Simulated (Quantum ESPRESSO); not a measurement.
# Bands by layer and vacuum level of bilayer T-MgI2, part 4 of 8

How far below the vacuum do the levels of bilayer T-MgI2 lie, and where along the normal do they sit?

Quantum ESPRESSO 7.5; DFT, PBEsol, plane waves, ultrasoft GBRV pseudopotentials, scalar-relativistic (the session's first sound run).

So far, gap on the k-mesh (eV): step 2 (the crystal that the slab is cut from: self-consistent run) 3.43.

## Step 5: Relaxing the atoms

System of this step: MgI2. The cell holds 6 atoms: 4 I and 2 Mg. Cell: a = 4.140 Å, b = 4.140 Å, c = 25.320 Å, α = 90.0°, β = 90.0°, γ = 120.0°. It derives from MgI2. How the cell was made: sheets cut from a layered crystal; 2 sheets. Regions: L1, 1 atom (1 I); L2, 1 atom (1 Mg); L3, 1 atom (1 I); rest, 3 atoms (2 I and 1 Mg). Vacuum lies along c.

The cut or typed positions aren't at rest, and spectra shift with geometry, so the relaxation comes first. A dispersion term is on, which sets the spacing of the sheets.

Input file relax.in:

```
&control
  calculation = 'relax'
  prefix = 'pes'
  outdir = './tmp'
  pseudo_dir = './pp'
  tprnfor = .true.
  nstep = 45
  forc_conv_thr = 0.00117
/
&system
  ibrav = 0
  nat = 6
  ntyp = 2
  ecutwfc = 40.0
  ecutrho = 200.0
  occupations = 'smearing'
  nbnd = 32
  smearing = 'fd'
  degauss = 0.00147
  vdw_corr = 'dft-d3'
  dftd3_version = 4
/
&electrons
  conv_thr = 3.6e-08
  mixing_beta = 0.3
  electron_maxstep = 120
  mixing_mode = 'local-TF'
/
&ions
/
ATOMIC_SPECIES
I 126.9045 i_pbesol_v1.uspp.F.UPF
Mg 24.3050 mg_pbesol_v1.4.uspp.F.UPF
CELL_PARAMETERS angstrom
 4.140000000 0.000000000 0.000000000
 -2.070000000 3.585345172 0.000000000
 0.000000000 0.000000000 25.320000000
ATOMIC_POSITIONS crystal
I 0.333333333 0.666666667 0.703791469
Mg 0.000000000 0.000000000 0.635860979
I 0.666666667 0.333333333 0.567930490
I 0.333333333 0.666666667 0.432069510
Mg 0.000000000 0.000000000 0.364139021
I 0.666666667 0.333333333 0.296208531
K_POINTS automatic
6 6 1 0 0 0
```

Launch:

```bash
OMP_NUM_THREADS=1 mpirun -n 4 pw.x -nk 4 -in relax.in > relax.out
```

The program printed:

```text
[banner, memory and clock lines left out]
Program PWSCF v.7.5 starts

          URL

     Message from routine setup:
     using ibrav=0 with symmetry is DISCOURAGED, use correct ibrav instead

     G-vector sticks info

     bravais-lattice index     =            0
     lattice parameter (alat)  =       7.8235  a.u.
     unit-cell volume          =    2536.2474 (a.u.)^3
     number of atoms/cell      =            6
     number of atomic types    =            2
     number of electrons       =        48.00
     number of Kohn-Sham states=           32
     kinetic-energy cutoff     =      40.0000  Ry
     charge density cutoff     =     200.0000  Ry
     scf convergence threshold =      3.6E-08
     mixing beta               =       0.3000
     number of iterations used =            8  local-TF  mixing
     energy convergence thresh.=      1.0E-04
     force convergence thresh. =      1.2E-03
     Exchange-correlation= SLA  PW   PSX  PSC
                           (   1   4  10   8   0   0   0)
     nstep                     =           45

     celldm(1)=   7.823466  celldm(2)=   0.000000  celldm(3)=   0.000000
     celldm(4)=   0.000000  celldm(5)=   0.000000  celldm(6)=   0.000000

     crystal axes: (cart. coord. in units of alat)
               a(1) = (   1.000000   0.000000   0.000000 )
               a(2) = (  -0.500000   0.866025   0.000000 )
               a(3) = (   0.000000   0.000000   6.115942 )

     reciprocal axes: (cart. coord. in units 2 pi/alat)
               b(1) = (  1.000000  0.577350 -0.000000 )
               b(2) = (  0.000000  1.154701  0.000000 )
               b(3) = (  0.000000 -0.000000  0.163507 )

     PseudoPot. # 1 for I  read from file:
     ./pp/i_pbesol_v1.uspp.F.UPF
     Pseudo is Ultrasoft + core correction, Zval =  7.0
     Generated by new atomic code, or converted to UPF format
     Using radial grid of  893 points,  6 beta functions with:
                l(1) =   0
                l(2) =   0
                l(3) =   1
                l(4) =   1
                l(5) =   2
                l(6) =   2
     Q(r) pseudized with  8 coefficients,  rinner =    1.500   1.500   1.500
                                                       1.500   1.500

     PseudoPot. # 2 for Mg read from file:
     ./pp/mg_pbesol_v1.4.uspp.F.UPF
     Pseudo is Ultrasoft, Zval = 10.0
     Generated by new atomic code, or converted to UPF format
     Using radial grid of  821 points,  7 beta functions with:
                l(1) =   0
                l(2) =   0
                l(3) =   0
                l(4) =   1
                l(5) =   1
                l(6) =   2
                l(7) =   2
     Q(r) pseudized with  8 coefficients,  rinner =    1.200   1.200   1.200
                                                       1.200   1.200

     atomic species   valence    mass     pseudopotential
     I                 7.00   126.90450     I ( 1.00)
     Mg               10.00    24.30500     Mg( 1.00)

     12 Sym. Ops., with inversion, found

   Cartesian axes

     site n.     atom                  positions (alat units)
         1        I      tau(   1) = (  -0.0000000   0.5773503   4.3043478  )
         2        Mg     tau(   2) = (   0.0000000   0.0000000   3.8888889  )
         3        I      tau(   3) = (   0.5000000   0.2886751   3.4734300  )
         4        I      tau(   4) = (  -0.0000000   0.5773503   2.6425121  )
         5        Mg     tau(   5) = (   0.0000000   0.0000000   2.2270531  )
         6        I      tau(   6) = (   0.5000000   0.2886751   1.8115942  )

     DFT-D3 Dispersion Correction (3-body terms):
       Reference C6 values for interpolation:

         atom   Coordination number   C6
         Mg         0.000          1366.75
         Mg         0.963           902.54
         Mg         1.950           351.12
         I          0.000           703.93
         I          0.997           717.00

       Values used:

         atom   Coordination number  R0_AB[au]  C6      C8
         I          3.546            3.532    717.00  65856.01
         Mg         5.898            3.292    351.12  31436.69
         I          3.776            3.532    717.00  65856.01
         I          3.776            3.532    717.00  65856.01
         Mg         5.898            3.292    351.12  31436.69
         I          3.546            3.532    717.00  65856.01

         Molecular C6 ( Ry / a.u.^6 ) =     20659.19

     number of k points=     7  Fermi-Dirac smearing, width (Ry)=  0.0015
                       cart. coord. in units 2pi/alat
        k(    1) = (   0.0000000   0.0000000   0.0000000), wk =   0.0555556
        k(    2) = (   0.0000000   0.1924501   0.0000000), wk =   0.3333333
        k(    3) = (   0.0000000   0.3849002   0.0000000), wk =   0.3333333
        k(    4) = (   0.0000000  -0.5773503   0.0000000), wk =   0.1666667
        k(    5) = (   0.1666667   0.2886751   0.0000000), wk =   0.3333333
        k(    6) = (   0.1666667   0.4811252   0.0000000), wk =   0.6666667
        k(    7) = (   0.3333333   0.5773503   0.0000000), wk =   0.1111111

     Dense  grid:   121277 G-vectors     FFT dimensions: (  36,  36, 216)

     Smooth grid:    86773 G-vectors     FFT dimensions: (  32,  32, 200)

     Check: negative core charge=   -0.000003

     Initial potential from superposition of free atoms

     starting charge      47.3991, renormalised to      48.0000

     negative rho (up, down):  4.854E-04 0.000E+00
     Starting wfcs are   26 randomized atomic wfcs +    6 random wfcs

     per-process dynamical memory:    95.7 Mb

     Self-consistent Calculation

     iteration #  1     ecut=    40.00 Ry     beta= 0.30
     Davidson diagonalization with overlap
     ethr =  1.00E-02,  avg # of iterations =  5.9

     Threshold (ethr) on eigenvalues was too large:
     Diagonalizing with lowered threshold

     Davidson diagonalization with overlap
     ethr =  2.79E-04,  avg # of iterations =  4.9

     negative rho (up, down):  1.168E-04 0.000E+00

     total energy              =    -511.36041348 Ry
     estimated scf accuracy    <       0.13382887 Ry

     iteration #  2     ecut=    40.00 Ry     beta= 0.30
     Davidson diagonalization with overlap
     ethr =  2.79E-04,  avg # of iterations =  1.1

     negative rho (up, down):  5.852E-07 0.000E+00

     total energy              =    -511.30151146 Ry
     estimated scf accuracy    <       0.09339486 Ry

     iteration #  3     ecut=    40.00 Ry     beta= 0.30
     Davidson diagonalization with overlap
     ethr =  1.95E-04,  avg # of iterations =  3.4

     negative rho (up, down):  1.377E-08 0.000E+00

[...]
k = 0.1667 0.4811 0.0000 ( 10844 PWs)   bands (ev):

[...]
k = 0.3333 0.5774 0.0000 ( 10884 PWs)   bands (ev):

[...]
the Fermi energy is     1.7500 ev

!    total energy              =    -511.31707515 Ry
[...]
smearing contrib. (-TS)   =      -0.00000000 Ry
     internal energy E=F+TS    =    -511.31707515 Ry

     The total energy is F=E-TS. E is the sum of the following terms:
     one-electron contribution =   -1334.69377327 Ry
     hartree contribution      =     667.26432072 Ry
     xc contribution           =    -224.91838446 Ry
     ewald contribution        =     381.13288153 Ry
     DFT-D3 Dispersion         =      -0.10211967 Ry

     convergence has been achieved in  11 iterations

[...]
Forces acting on atoms (cartesian axes, Ry/au):

[...]
atom    5 type  2   force =     0.00000000    0.00000000    0.00109905
     atom    6 type  1   force =     0.00000000    0.00000000   -0.00074645

     Total force =     0.004489     Total SCF correction =     0.000024
     Energy error            =      9.7E-05 Ry
     Gradient error          =      2.9E-03 Ry/Bohr

     number of scf cycles    =  12
     number of bfgs steps    =  11

     energy             old  =    -511.3169783559 Ry
     energy             new  =    -511.3170751531 Ry

     CASE: energy            _new < energy            _old

     new trust radius        =       0.0341240986 bohr
     new conv_thr            =       0.0000000004 Ry

ATOMIC_POSITIONS (crystal)
[...]
Mg              -0.0000000000       -0.0000000000        0.3659773407
I                0.6666666670        0.3333333330        0.3009688039

     XML data file
     NEW-OLD atomic charge density approx. for the potential

     Check: negative core charge=   -0.000003

[...]
per-process dynamical memory:   108.5 Mb

     Self-consistent Calculation

[...]
total energy              =    -511.31721979 Ry
     estimated scf accuracy    <       0.00000002 Ry

     iteration # 10     ecut=    40.00 Ry     beta= 0.30
     Davidson diagonalization with overlap
     ethr =  3.70E-11,  avg # of iterations =  2.0

[...]
total energy              =    -511.31721979 Ry
     estimated scf accuracy    <          2.0E-09 Ry

     iteration # 11     ecut=    40.00 Ry     beta= 0.30
     Davidson diagonalization with overlap
     ethr =  4.22E-12,  avg # of iterations =  2.4

[...]
total energy              =    -511.31721980 Ry
     estimated scf accuracy    <          1.0E-09 Ry

     iteration # 12     ecut=    40.00 Ry     beta= 0.30
     Davidson diagonalization with overlap
     ethr =  2.08E-12,  avg # of iterations =  2.1

     negative rho (up, down):  8.480E-05 0.000E+00

     total energy              =    -511.31721980 Ry
     estimated scf accuracy    <          5.3E-10 Ry

     iteration # 13     ecut=    40.00 Ry     beta= 0.30
     Davidson diagonalization with overlap
     ethr =  1.11E-12,  avg # of iterations =  1.9

     negative rho (up, down):  8.426E-05 0.000E+00

     End of self-consistent calculation

          k = 0.0000 0.0000 0.0000 ( 10807 PWs)   bands (ev):

[...]
k = 0.0000 0.1925 0.0000 ( 10779 PWs)   bands (ev):

[...]
k = 0.0000 0.3849 0.0000 ( 10836 PWs)   bands (ev):

[...]
k = 0.0000-0.5774 0.0000 ( 10870 PWs)   bands (ev):

[...]
k = 0.1667 0.2887 0.0000 ( 10802 PWs)   bands (ev):

[...]
k = 0.1667 0.4811 0.0000 ( 10844 PWs)   bands (ev):

   -75.9784 -75.9784 -42.9334 -42.9334 -42.9329 -42.9329 -42.9325 -42.9325
   -12.5828 -12.5455 -12.3869 -12.3537  -4.6589  -4.6013  -4.1279  -3.9183
    -3.2310  -3.1005  -2.8097  -2.6407  -2.2508  -2.0670  -1.8059  -1.7310
     3.0285   3.1510   4.5580   4.8946   5.0589   5.2080   5.4411   5.7701

          k = 0.3333 0.5774 0.0000 ( 10884 PWs)   bands (ev):

   -75.9784 -75.9784 -42.9333 -42.9333 -42.9333 -42.9333 -42.9325 -42.9325
   -12.4042 -12.4042 -12.3925 -12.3925  -4.5378  -4.4424  -3.9205  -3.9205
    -3.7053  -3.7053  -3.3301  -3.1578  -2.2113  -2.2113  -1.8404  -1.8404
     2.9860   3.5024   4.8916   4.8916   5.6888   5.6888   6.3373   6.7458

     the Fermi energy is     1.7505 ev

!    total energy              =    -511.31721980 Ry
     estimated scf accuracy    <          6.0E-11 Ry
     smearing contrib. (-TS)   =      -0.00000000 Ry
     internal energy E=F+TS    =    -511.31721980 Ry

     The total energy is F=E-TS. E is the sum of the following terms:
     one-electron contribution =   -1342.71509974 Ry
     hartree contribution      =     671.27593040 Ry
     xc contribution           =    -224.92250992 Ry
     ewald contribution        =     385.14685223 Ry
     DFT-D3 Dispersion         =      -0.10239278 Ry

     convergence has been achieved in  13 iterations

     negative rho (up, down):  8.426E-05 0.000E+00

     Forces acting on atoms (cartesian axes, Ry/au):

     atom    1 type  1   force =     0.00000000    0.00000000    0.00122512
     atom    2 type  2   force =     0.00000000    0.00000000   -0.00102919
     atom    3 type  1   force =    -0.00000000   -0.00000000   -0.00324296
     atom    4 type  1   force =     0.00000000    0.00000000    0.00324296
     atom    5 type  2   force =     0.00000000    0.00000000    0.00102919
     atom    6 type  1   force =     0.00000000    0.00000000   -0.00122512

     Total force =     0.005114     Total SCF correction =     0.000019
     Energy error            =      1.4E-04 Ry
     Gradient error          =      3.2E-03 Ry/Bohr

     number of scf cycles    =  13
     number of bfgs steps    =  12

     energy             old  =    -511.3170751531 Ry
     energy             new  =    -511.3172198003 Ry

     CASE: energy            _new < energy            _old

     new trust radius        =       0.0511861479 bohr
     new conv_thr            =       0.0000000005 Ry

ATOMIC_POSITIONS (crystal)
I                0.3333333330        0.6666666670        0.6979614274
Mg              -0.0000000000       -0.0000000000        0.6330599120
I                0.6666666670        0.3333333330        0.5681460397
I                0.3333333330        0.6666666670        0.4318539603
Mg              -0.0000000000       -0.0000000000        0.3669400880
I                0.6666666670        0.3333333330        0.3020385726

     XML data file
     NEW-OLD atomic charge density approx. for the potential

     Check: negative core charge=   -0.000003

     negative rho (up, down):  2.385E-04 0.000E+00

     per-process dynamical memory:   108.5 Mb

     Self-consistent Calculation

     iteration #  1     ecut=    40.00 Ry     beta= 0.30
     Davidson diagonalization with overlap
     ethr =  1.00E-06,  avg # of iterations =  7.4

     negative rho (up, down):  1.728E-04 0.000E+00

     total energy              =    -511.31745333 Ry
     estimated scf accuracy    <       0.00032862 Ry

     iteration #  2     ecut=    40.00 Ry     beta= 0.30
     Davidson diagonalization with overlap
     ethr =  6.85E-07,  avg # of iterations =  1.0

     negative rho (up, down):  8.827E-05 0.000E+00

     total energy              =    -511.31741346 Ry
     estimated scf accuracy    <       0.00025260 Ry

     iteration #  3     ecut=    40.00 Ry     beta= 0.30
     Davidson diagonalization with overlap
     ethr =  5.26E-07,  avg # of iterations =  1.9

     negative rho (up, down):  5.306E-05 0.000E+00

     total energy              =    -511.31743250 Ry
     estimated scf accuracy    <       0.00004516 Ry

     iteration #  4     ecut=    40.00 Ry     beta= 0.30
     Davidson diagonalization with overlap
     ethr =  9.41E-08,  avg # of iterations =  2.7

     negative rho (up, down):  2.191E-05 0.000E+00

     total energy              =    -511.31742694 Ry
     estimated scf accuracy    <
```

The job ended after 7.9 min (4 MPI ranks of Arm Neoverse V1, shared host).

Relaxation path:

| step | energy less that of the first step (eV) | largest force (eV/Å) |
| --- | --- | --- |
| 1 | 0.0000 | 0.3234 |
| 2 | -0.0071 | 0.2955 |
| 3 | -0.0140 | 0.2637 |
| 4 | -0.0228 | 0.2168 |
| 5 | -0.0321 | 0.1456 |
| 6 | -0.0382 | 0.0383 |
| 7 | -0.0384 | 0.0355 |
| 8 | -0.0386 | 0.0440 |
| 9 | -0.0389 | 0.0505 |
| 10 | -0.0394 | 0.0575 |
| 11 | -0.0403 | 0.0654 |
| 12 | -0.0416 | 0.0741 |
| 13 | -0.0435 | 0.0834 |
| 14 | -0.0464 | 0.0914 |
| 15 | -0.0500 | 0.0924 |
| 16 | -0.0529 | 0.0705 |
| 17 | -0.0536 | 0.0555 |
| 18 | -0.0544 | 0.0265 |

The atoms that moved most (Å):

| atom | dx | dy | dz | length |
| --- | --- | --- | --- | --- |
| I1 | 0.000 | 0.000 | -0.243 | 0.243 |
| I6 | 0.000 | 0.000 | 0.243 | 0.243 |
| Mg2 | 0.000 | 0.000 | -0.170 | 0.170 |
| Mg5 | 0.000 | 0.000 | 0.170 | 0.170 |
| I4 | 0.000 | 0.000 | 0.093 | 0.093 |
| I3 | 0.000 | 0.000 | -0.093 | 0.093 |

The relaxed structure:

```xyz
6
Lattice="4.1400 0.0000 0.0000 -2.0700 3.5853 0.0000 0.0000 0.0000 25.3200" Properties=species:S:1:pos:R:3
I     0.0000    2.3902   17.5768
Mg    0.0000    0.0000   15.9296
I     2.0700    1.1951   14.2867
I     0.0000    2.3902   11.0333
Mg    0.0000    0.0000    9.3904
I     2.0700    1.1951    7.7432
```

Numbers from this step:

| Quantity | Value |
| --- | --- |
| free energy | -6956.8361 eV |
| Fermi energy | 1.726 eV |
| gap on the k-mesh | 3.610 eV |

The relaxation ends 9.1 meV an atom lower, with a largest force of 0.026 eV/Å.

[end of part 4 of 8]

[Logs are printed without paths, hosts, clocks, repeated set-up lines and the standing remarks that a program may print on its own settings, such as how far it seeks lower states.]

[Hosts, paths, dates, database ids (printed as entryN), source tags and the programs' standing remarks are cut or masked in the printed files.]

[Maps of the electrostatic potential energy from the unnamed code leave out the sawtooth potential of an applied field or a dipole correction, so their vacuum need not be flat; work functions include it.]
